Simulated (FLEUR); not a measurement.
## E(M) of Ni3Pt

Aim: the energy of Ni3Pt as a function of its total spin moment.

Calculated with FLEUR MaX-R8.1; PBE; all-electron FLAPW, Dirac cores, scalar-relativistic bands.

### 1. The structure

It takes space group Pm-3m (No. 221, cubic). Conventional cell: a = 3.625 Å, b = 3.625 Å, c = 3.625 Å, α = 90.00°, β = 90.00°, γ = 90.00°. Nearest to Ni lie 8 Ni at 2.56 Å and 4 Pt at 2.56 Å. Nearest to Pt lie 12 Ni at 2.56 Å. Farther neighbours are not listed.

As a file:

```xyz
4
Lattice="3.6246 0.0000 0.0000 0.0000 3.6246 0.0000 0.0000 0.0000 3.6246" Properties=species:S:1:pos:R:3 pbc="T T T"
Ni    1.8123    0.0000    1.8123
Ni    0.0000    1.8123    1.8123
Ni    1.8123    1.8123    0.0000
Pt    0.0000    0.0000    0.0000
```

The cell comes from a database of computed structures and need not be the stable phase.

### 2. Unconstrained state

The free run tells which range of moments is worth scanning.

inpgen writes inp.xml from crystal.txt; cutoffs, mixing, functional, smearing and local orbitals are then set in the file. The k list default-1 (kpts.xml, not shown) is a Γ-centred 8×8×8 mesh; where the ranks do not divide the number of points, some are split in two of half the weight.

inp.xml reads:

```
<?xml version="1.0" encoding="UTF-8" standalone="no"?>
<fleurInput fleurInputVersion="0.39">
   <comment>
      Ni3Pt
   </comment>
   <calculationSetup>
      <cutoffs Kmax="3.6" Gmax="10.8" GmaxXC="10.8" numbands="0"/>
      <scfLoop itmax="90" minDistance="0.00002" maxIterBroyd="15" imix="Anderson" alpha="0.05" precondParam="0.0" spinf="2.0" sdNocoIR="T"/>
      <coreElectrons ctail="T" frcor="F" kcrel="0" coretail_lmax="0"/>
      <xcFunctional name="pbe" relativisticCorrections="F"/>
      <magnetism jspins="2"/>
      <soc l_soc="F" theta="0.0" phi="0.0" spav="F"/>
      <expertModes spex="0" secvar="F"/>
      <geometryOptimization l_f="F" forcealpha="1.0" forcemix="BFGS" epsdisp="0.00001" epsforce="0.00001"/>
      <ldaU l_linMix="F" mixParam="0.05" spinf="1.0"/>
   </calculationSetup>
   <cell>
      <bzIntegration valenceElectrons="70.0" mode="hist" fermiSmearingEnergy="0.00183747">
         <kPointListSelection listName="default-1"/>
         <xi:include xmlns:xi="http://www.w3.org/2001/XInclude" href="kpts.xml"> </xi:include>
      </bzIntegration>
      <xi:include xmlns:xi="http://www.w3.org/2001/XInclude" href="sym.xml"> </xi:include>
      <bulkLattice scale="1.0">
         <bravaisMatrix>
            <row-1>    6.8494385534205611     0.0000000000000000     0.0000000000000000</row-1>
            <row-2>    0.0000000000000000     6.8494385534205611     0.0000000000000000</row-2>
            <row-3>    0.0000000000000000     0.0000000000000000     6.8494385534205611</row-3>
         </bravaisMatrix>
      </bulkLattice>
   </cell>
   <atomSpecies>
      <species name="Nickel (Ni1.000" element="Ni" atomicNumber="28">
         <mtSphere radius="2.36" gridPoints="781" logIncrement="0.016"/>
         <atomicCutoffs lmax="8" lnonsphr="6"/>
         <electronConfig flipSpins="F">
            <coreConfig>(1s1/2) (2s1/2) (2p1/2) (2p3/2)</coreConfig>
            <valenceConfig>(3s1/2) (3p1/2) (3p3/2) (4s1/2) (3d3/2) (3d5/2)</valenceConfig>
            <stateOccupation state="(3d3/2)" spinUp="1.6" spinDown="1.6"/>
            <stateOccupation state="(3d5/2)" spinUp="2.9" spinDown="1.9"/>
         </electronConfig>
         <energyParameters s="4" p="4" d="3" f="4"/>
         <lo type="SCLO" l="0" n="3" eDeriv="0"/>
         <lo type="SCLO" l="1" n="3" eDeriv="0"/>
      </species>
      <species name="Platinum (Pt)" element="Pt" atomicNumber="78">
         <mtSphere radius="2.36" gridPoints="781" logIncrement="0.017"/>
         <atomicCutoffs lmax="8" lnonsphr="6"/>
         <electronConfig flipSpins="F">
            <coreConfig>(1s1/2) (2s1/2) (2p1/2) (2p3/2) (3s1/2) (3p1/2) (3p3/2) (4s1/2) (3d3/2) (3d5/2) (4p1/2) (4p3/2) (5s1/2) (4d3/2) (4d5/2) (4f5/2) (4f7/2)</coreConfig>
            <valenceConfig>(5p1/2) (5p3/2) (6s1/2) (5d3/2) (5d5/2)</valenceConfig>
            <stateOccupation state="(6s1/2)" spinUp="0.500000" spinDown="0.500000"/>
            <stateOccupation state="(5d3/2)" spinUp="1.800000" spinDown="1.800000"/>
            <stateOccupation state="(5d5/2)" spinUp="2.700000" spinDown="2.700000"/>
         </electronConfig>
         <energyParameters s="6" p="6" d="5" f="5"/>
         <lo type="SCLO" l="1" n="5" eDeriv="0"/>
      </species>
   </atomSpecies>
   <atomGroups>
      <atomGroup species="Nickel (Ni1.000">
         <relPos label="                   1">1.000/2.000 .0000000000 1.000/2.000</relPos>
         <relPos label="                   2">.0000000000 1.000/2.000 1.000/2.000</relPos>
         <relPos label="                   3">1.000/2.000 1.000/2.000 .0000000000</relPos>
         <force calculate="T" relaxXYZ="TTT"/>
      </atomGroup>
      <atomGroup species="Platinum (Pt)">
         <relPos label="                   4">.0000000000 .0000000000 .0000000000</relPos>
         <force calculate="T" relaxXYZ="TTT"/>
      </atomGroup>
   </atomGroups>
   <output dos="F" band="F" slice="F">
      <bandDOS minEnergy="-.5*Htr" maxEnergy="0.5*Htr" sigma="0.015" storeEVData="T"/>
      <plotting iplot="0" polar="F">
         <plot TwoD="T" vec1="  1.0  0.0  0.0" vec2="  0.0  1.0  0.0" vec3="  0.0  0.0  1.0" zero="  0.0  0.0  0.0" file="plot"/>
      </plotting>
      <moessbauerParams electricFieldGradient="F" isomerShift="F" coreHyperfine="F" valenceHyperfine="F"/>
   </output>
</fleurInput>
```

crystal.txt reads:

```
Ni3Pt
&input film=F cartesian=F /
3.62456679000  0.00000000000  0.00000000000
0.00000000000  3.62456679000  0.00000000000
0.00000000000  0.00000000000  3.62456679000
1.8897261246
1.0 1.0 1.0

4
28 0.50000000000  0.00000000000  0.50000000000 : 1.000
28 0.00000000000  0.50000000000  0.50000000000 : 1.000
28 0.50000000000  0.50000000000  0.00000000000 : 1.000
78 0.00000000000  0.00000000000  0.00000000000

&kpt div1=8 div2=8 div3=8 gamma=T /
```

Command:

```bash
OMP_NUM_THREADS=1 inpgen -f crystal.txt > inpgen.log  # inp.xml is then edited as shown
OMP_NUM_THREADS=1 mpirun -n 4 fleur_MPI > fleur.log
```

Output:

```text
Welcome to FLEUR        (www.flapw.de)
      MaX-Release 8.1          (www.max-centre.eu)

 ========== k-point set info ==========
 Selected k-point list: default-1
 k-point list type: mesh
 0 x 0 x 0
 Number of k points: 36

 ------------Calculation Setup---------------------------
 Number of MPI-tasks      :            4
 Number of PE/node        :            4
 Number of OMP-threads    :            1
 k-points in parallel     :            4
 pe's per k-point         :            1
 No of k-point loops      :            9
 Eigenvalue solver        :       lapack
 Number of basis functions:          304
 Approximate size of matrices (H+S) per k-point:         0.001 GB
 --------------------------------------------------------
 Iteration:     1   Distance:      41.43579295 me/bohr^3
 Iteration:     2   Distance:      20.00788582 me/bohr^3
 Iteration:     3   Distance:      11.31952341 me/bohr^3
 Iteration:     4   Distance:       9.34457749 me/bohr^3
 Iteration:     5   Distance:       5.28008946 me/bohr^3
 Iteration:     6   Distance:       2.40001080 me/bohr^3
 Iteration:     7   Distance:       1.55610449 me/bohr^3
 Iteration:     8   Distance:       1.58413768 me/bohr^3
 Iteration:     9   Distance:       0.47708449 me/bohr^3
 Iteration:    10   Distance:       0.44965765 me/bohr^3
 Iteration:    11   Distance:       0.24194233 me/bohr^3
 Iteration:    12   Distance:       0.13278131 me/bohr^3
 Iteration:    13   Distance:       0.09345765 me/bohr^3
 Iteration:    14   Distance:       0.04276991 me/bohr^3
 Iteration:    15   Distance:       0.04469688 me/bohr^3
 Iteration:    16   Distance:       0.04215544 me/bohr^3
 Iteration:    17   Distance:       0.03023372 me/bohr^3
 Iteration:    18   Distance:       0.01107543 me/bohr^3
 Iteration:    19   Distance:       0.00337684 me/bohr^3
 Iteration:    20   Distance:       0.00306038 me/bohr^3
 Iteration:    21   Distance:       0.00197909 me/bohr^3
 Iteration:    22   Distance:       0.00070694 me/bohr^3
 Iteration:    23   Distance:       0.00020511 me/bohr^3
 Iteration:    24   Distance:       0.00015196 me/bohr^3
 Iteration:    25   Distance:       0.00003807 me/bohr^3
 Iteration:    26   Distance:       0.00001050 me/bohr^3

 ********************************************************************
 Run finished successfully
 Stop message:
   all done
 ********************************************************************

--- out.xml (last complete iteration) ---
<iteration numberForCurrentRun="   26" overallNumber="   26">
         [... left out ...]
         <bandgap value="0.0027036976" units="eV"/>
         <sumValenceSingleParticleEnergies value="-53.3901538872" units="Htr"/>
         <FermiEnergy value="0.3856406652" units="Htr"/>
         <valenceDensity>
            <mtCharges spin="1">
               <mtCharge atomType="1" total="8.9947473" s="1.2289259" p="3.2257629" d="4.5130304" f="0.0199785"/>
               <mtCharge atomType="2" total="7.2258749" s="0.2380396" p="3.1386442" d="3.8239970" f="0.0198581"/>
            </mtCharges>
            <mtCharges spin="2">
               <mtCharge atomType="1" total="8.3101157" s="1.2321643" p="3.2408986" d="3.8098925" f="0.0203661"/>
               <mtCharge atomType="2" total="6.8795450" s="0.2412507" p="3.1531954" d="3.4590860" f="0.0207885"/>
            </mtCharges>
            <spinDependentCharge spin="1" total="36.1571543" interstitial="1.9470374" mtSpheres="34.2101169"/>
            <spinDependentCharge spin="2" total="33.8428457" interstitial="2.0329535" mtSpheres="31.8098922"/>
            <totalCharge value="70.0000000000"/>
         </valenceDensity>
         [... left out ...]
         <allElectronCharges>
            <spinDependentCharge spin="1" total="82.1571543" interstitial="1.9480364" mtSpheres="80.2091178"/>
            <spinDependentCharge spin="2" total="79.8428457" interstitial="2.0339518" mtSpheres="77.8088939"/>
            <totalCharge value="161.9999999835"/>
         </allElectronCharges>
         <magneticMomentsInMTSpheres units="muBohr">
            <globalMagMoment atomType="1" vec="0.00000   0.00000   0.68463"/>
            <localMagMoment atomType="1" vec="0.00000   0.00000   0.68463"/>
            <globalMagMoment atomType="2" vec="0.00000   0.00000   0.34633"/>
            <localMagMoment atomType="2" vec="0.00000   0.00000   0.34633"/>
         </magneticMomentsInMTSpheres>
         <moessbauerParams unitsHFF="kG" unitsIS="e/bohr^3" unitsEFG="Htr/bohr^2">
         </moessbauerParams>
         <totalEnergy value="   -23009.2307162447" units="Htr">
            <sumOfEigenvalues value="   -13942.5531631386">
               <coreElectrons value="-13889.1630092514"/>
               <valenceElectrons value="-53.3901538872"/>
            </sumOfEigenvalues>
            <densityCoulombPotentialIntegral value="-38973.2467485457"/>
            <densityEffectivePotentialIntegral value="-39688.7782306678"/>
            <chargeDenXCDenIntegral value="-548.1551702988"/>
            <FockExchangeEnergyValence value="0.0000000000"/>
            <FockExchangeEnergyCore value="0.0000000000"/>
            <atomTypeDependentContributions atomType="1">
               <electronNucleiInteractionDifferentMTs value="5478.6210315923"/>
               <MadelungTerm value="-28.7443724681"/>
            </atomTypeDependentContributions>
            <atomTypeDependentContributions atomType="2">
               <electronNucleiInteractionDifferentMTs value="23169.5023973712"/>
               <MadelungTerm value="-43.8094377707"/>
            </atomTypeDependentContributions>
            <tkbTimesEntropy value="0.0019152534"/>
            <freeEnergy value="-23009.2326314981"/>
            <extrapolationTo0K value="-23009.2316738714"/>
         </totalEnergy>
         <densityConvergence units="me/bohr^3">
            <chargeDensity spin="1" distance="0.0000032410"/>
            <chargeDensity spin="2" distance="0.0000081064"/>
            <overallChargeDensity distance="0.0000065010"/>
            <spinDensity distance="0.0000104962"/>
         </densityConvergence>
      </iteration>
```

The job ended after 26 s (4 MPI ranks of Intel Xeon 6975P-C (Granite Rapids), shared host; peak memory 0.25 GiB; 1.7 min of CPU time).

Spin moment in the muffin-tin sphere by atom:

```
atom  spin moment in the muffin-tin sphere (μB)
 Ni1                                      0.685
 Ni2                                      0.685
 Ni3                                      0.685
 Pt4                                      0.346
```

This step gave:

```
free energy                                                       : -626113.1164 eV
program's band gap on this mesh (in a metal only a level spacing) : 0.002704 eV
magnetization                                                     : 2.314 μB
final state                                                       : ferromagnetic
```

After 26 cycles the largest moment stands at 0.685 μB.

### 3. No spin polarisation

Edit inp.xml of step 2 so:

```diff
@@ -10,3 +10,3 @@
       <xcFunctional name="pbe" relativisticCorrections="F"/>
-      <magnetism jspins="2"/>
+      <magnetism jspins="1"/>
       <soc l_soc="F" theta="0.0" phi="0.0" spav="F"/>
@@ -31,3 +31,3 @@
    <atomSpecies>
-      <species name="Nickel (Ni1.000" element="Ni" atomicNumber="28">
+      <species name="Nickel (Ni)" element="Ni" atomicNumber="28">
          <mtSphere radius="2.36" gridPoints="781" logIncrement="0.016"/>
@@ -37,4 +37,4 @@
             <valenceConfig>(3s1/2) (3p1/2) (3p3/2) (4s1/2) (3d3/2) (3d5/2)</valenceConfig>
-            <stateOccupation state="(3d3/2)" spinUp="1.6" spinDown="1.6"/>
-            <stateOccupation state="(3d5/2)" spinUp="2.9" spinDown="1.9"/>
+            <stateOccupation state="(3d3/2)" spinUp="1.600000" spinDown="1.600000"/>
+            <stateOccupation state="(3d5/2)" spinUp="2.400000" spinDown="2.400000"/>
          </electronConfig>
@@ -59,3 +59,3 @@
    <atomGroups>
-      <atomGroup species="Nickel (Ni1.000">
+      <atomGroup species="Nickel (Ni)">
          <relPos label="                   1">1.000/2.000 .0000000000 1.000/2.000</relPos>
```

crystal.txt reads:

```
Ni3Pt
&input film=F cartesian=F /
3.62456679000  0.00000000000  0.00000000000
0.00000000000  3.62456679000  0.00000000000
0.00000000000  0.00000000000  3.62456679000
1.8897261246
1.0 1.0 1.0

4
28 0.50000000000  0.00000000000  0.50000000000
28 0.00000000000  0.50000000000  0.50000000000
28 0.50000000000  0.50000000000  0.00000000000
78 0.00000000000  0.00000000000  0.00000000000

&kpt div1=8 div2=8 div3=8 gamma=T /
```

Output:

```text
[banner, memory and clock lines left out]
Welcome to FLEUR        (www.flapw.de)
      MaX-Release 8.1          (www.max-centre.eu)

 ========== k-point set info ==========
 Selected k-point list: default-1
 k-point list type: mesh
 0 x 0 x 0
 Number of k points: 36

 [... set-up left out ...]
 Iteration:     1   Distance:      44.16208499 me/bohr^3
 Iteration:     2   Distance:      21.81563820 me/bohr^3
 Iteration:     3   Distance:      13.31069769 me/bohr^3
 Iteration:     4   Distance:      10.42650449 me/bohr^3
 Iteration:     5   Distance:       6.58348086 me/bohr^3
 Iteration:     6   Distance:       5.54355345 me/bohr^3
 Iteration:     7   Distance:       1.54171537 me/bohr^3
 Iteration:     8   Distance:       1.14822137 me/bohr^3
[... lines left out ...]
 Iteration:    17   Distance:       0.00093198 me/bohr^3
 Iteration:    18   Distance:       0.00053876 me/bohr^3
 Iteration:    19   Distance:       0.00024466 me/bohr^3
 Iteration:    20   Distance:       0.00004541 me/bohr^3
 Iteration:    21   Distance:       0.00002783 me/bohr^3
 Iteration:    22   Distance:       0.00000968 me/bohr^3

 ********************************************************************
 Run finished successfully
 Stop message:
   all done
 ********************************************************************

--- out.xml (last complete iteration) ---
<iteration numberForCurrentRun="   22" overallNumber="   22">
         [... left out ...]
         <bandgap value="0.0005218660" units="eV"/>
         <sumValenceSingleParticleEnergies value="-53.3105988531" units="Htr"/>
         <FermiEnergy value="0.3813560364" units="Htr"/>
         [... left out ...]
         <totalEnergy value="   -23009.2249041210" units="Htr">
            <sumOfEigenvalues value="   -13942.8351678431">
               <coreElectrons value="-13889.5245689900"/>
               <valenceElectrons value="-53.3105988531"/>
            </sumOfEigenvalues>
         [... left out ...]
            <freeEnergy value="-23009.2282896282"/>
            <extrapolationTo0K value="-23009.2265968746"/>
         </totalEnergy>
         <densityConvergence units="me/bohr^3">
            <chargeDensity spin="1" distance="0.0000096755"/>
         </densityConvergence>
      </iteration>
```

Wall time 16 s (4 MPI ranks); peak memory 0.21 GiB; 64 s of CPU time.

This step gave:

```yaml
free_energy: -626112.9982 eV
program_s_band_gap_on_this_mesh_in_a_metal_only_a_level_spacing: 5.22e-4 eV
final_state: non-magnetic (no spin polarisation)
```

Its energy lies +118.1 meV a cell from the free run's.

### 4. Moment fixed at 2.057 μB

Two Fermi energies hold the total moment; the run starts from the free run's density.

Edit inp.xml of step 3 so:

```diff
@@ -10,3 +10,3 @@
       <xcFunctional name="pbe" relativisticCorrections="F"/>
-      <magnetism jspins="1"/>
+      <magnetism jspins="2" fixed_moment="2.057"/>
       <soc l_soc="F" theta="0.0" phi="0.0" spav="F"/>
@@ -31,3 +31,3 @@
    <atomSpecies>
-      <species name="Nickel (Ni)" element="Ni" atomicNumber="28">
+      <species name="Nickel (Ni1.000" element="Ni" atomicNumber="28">
          <mtSphere radius="2.36" gridPoints="781" logIncrement="0.016"/>
@@ -37,4 +37,4 @@
             <valenceConfig>(3s1/2) (3p1/2) (3p3/2) (4s1/2) (3d3/2) (3d5/2)</valenceConfig>
-            <stateOccupation state="(3d3/2)" spinUp="1.600000" spinDown="1.600000"/>
-            <stateOccupation state="(3d5/2)" spinUp="2.400000" spinDown="2.400000"/>
+            <stateOccupation state="(3d3/2)" spinUp="1.6" spinDown="1.6"/>
+            <stateOccupation state="(3d5/2)" spinUp="2.9" spinDown="1.9"/>
          </electronConfig>
@@ -59,3 +59,3 @@
    <atomGroups>
-      <atomGroup species="Nickel (Ni)">
+      <atomGroup species="Nickel (Ni1.000">
          <relPos label="                   1">1.000/2.000 .0000000000 1.000/2.000</relPos>
```

Command:

```bash
OMP_NUM_THREADS=1 mpirun -n 4 fleur_MPI > fleur.log
```

Output:

```text
[banner, memory and clock lines left out]
Welcome to FLEUR        (www.flapw.de)
      MaX-Release 8.1          (www.max-centre.eu)

 ========== k-point set info ==========
 Selected k-point list: default-1
 k-point list type: mesh
 0 x 0 x 0
 Number of k points: 36

 [... set-up left out ...]
 Iteration:     1   Distance:       2.50879201 me/bohr^3
 Iteration:     2   Distance:       2.37967957 me/bohr^3
 Iteration:     3   Distance:       1.56646238 me/bohr^3
 Iteration:     4   Distance:       0.32912403 me/bohr^3
 Iteration:     5   Distance:       0.21437102 me/bohr^3
 Iteration:     6   Distance:       0.13226406 me/bohr^3
 Iteration:     7   Distance:       0.07603146 me/bohr^3
 Iteration:     8   Distance:       0.05829317 me/bohr^3
[... lines left out ...]
 Iteration:    13   Distance:       0.00120911 me/bohr^3
 Iteration:    14   Distance:       0.00023562 me/bohr^3
 Iteration:    15   Distance:       0.00010621 me/bohr^3
 Iteration:    16   Distance:       0.00009725 me/bohr^3
 Iteration:    17   Distance:       0.00002438 me/bohr^3
 Iteration:    18   Distance:       0.00001754 me/bohr^3

 ********************************************************************
 Run finished successfully
 Stop message:
   all done
 ********************************************************************

--- out.xml (last complete iteration) ---
<iteration numberForCurrentRun="   18" overallNumber="   44">
         [... left out ...]
         <bandgap value="0.0103284451" units="eV"/>
         <sumValenceSingleParticleEnergies value="-26.6324207332" units="Htr"/>
         <bandgap value="0.0009590584" units="eV"/>
         <sumValenceSingleParticleEnergies value="-53.3679469460" units="Htr"/>
         <FermiEnergy value="0.3856271147" units="Htr"/>
         <FixedTotalMoment fermiEnergyUp="0.3820892812" fermiEnergyDown="0.3856271147" units="Htr"/>
         [... left out ...]
         <magneticMomentsInMTSpheres units="muBohr">
            <globalMagMoment atomType="1" vec="0.00000   0.00000   0.61415"/>
            <globalMagMoment atomType="2" vec="0.00000   0.00000   0.29802"/>
         </magneticMomentsInMTSpheres>
         [... left out ...]
         <totalEnergy value="   -23009.2302728211" units="Htr">
            <sumOfEigenvalues value="   -13942.5874459520">
               <coreElectrons value="-13889.2194990059"/>
               <valenceElectrons value="-53.3679469460"/>
            </sumOfEigenvalues>
         [... left out ...]
            <freeEnergy value="-23009.2323406124"/>
            <extrapolationTo0K value="-23009.2313067167"/>
         </totalEnergy>
         <densityConvergence units="me/bohr^3">
            <chargeDensity spin="1" distance="0.0000065447"/>
            <chargeDensity spin="2" distance="0.0000133316"/>
            <overallChargeDensity distance="0.0000115582"/>
            <spinDensity distance="0.0000175368"/>
         </densityConvergence>
      </iteration>
```

The job ended after 20 s (4 MPI ranks; peak memory 0.25 GiB; 81 s of CPU time).

This step gave:

```yaml
magnetization: 2.057 μB
```

Its energy lies +7.9 meV a cell from the free run's.

(Part 1 of 2 ends here.)

[Logs and program files are shortened in this print: banners, set-up blocks, solver, clock and traceback lines can be left out without a mark of their own.]

[Logs are printed without paths, hosts, clocks, repeated set-up lines and the standing remarks that a program may print on its own settings, such as how far it seeks lower states.]

[Hosts, paths, dates, database ids (printed as entryN), source tags and the programs' standing remarks are cut or masked in the printed files.]

[Where a cell is said to come from a database of computed structures, the database is the Materials Project.]
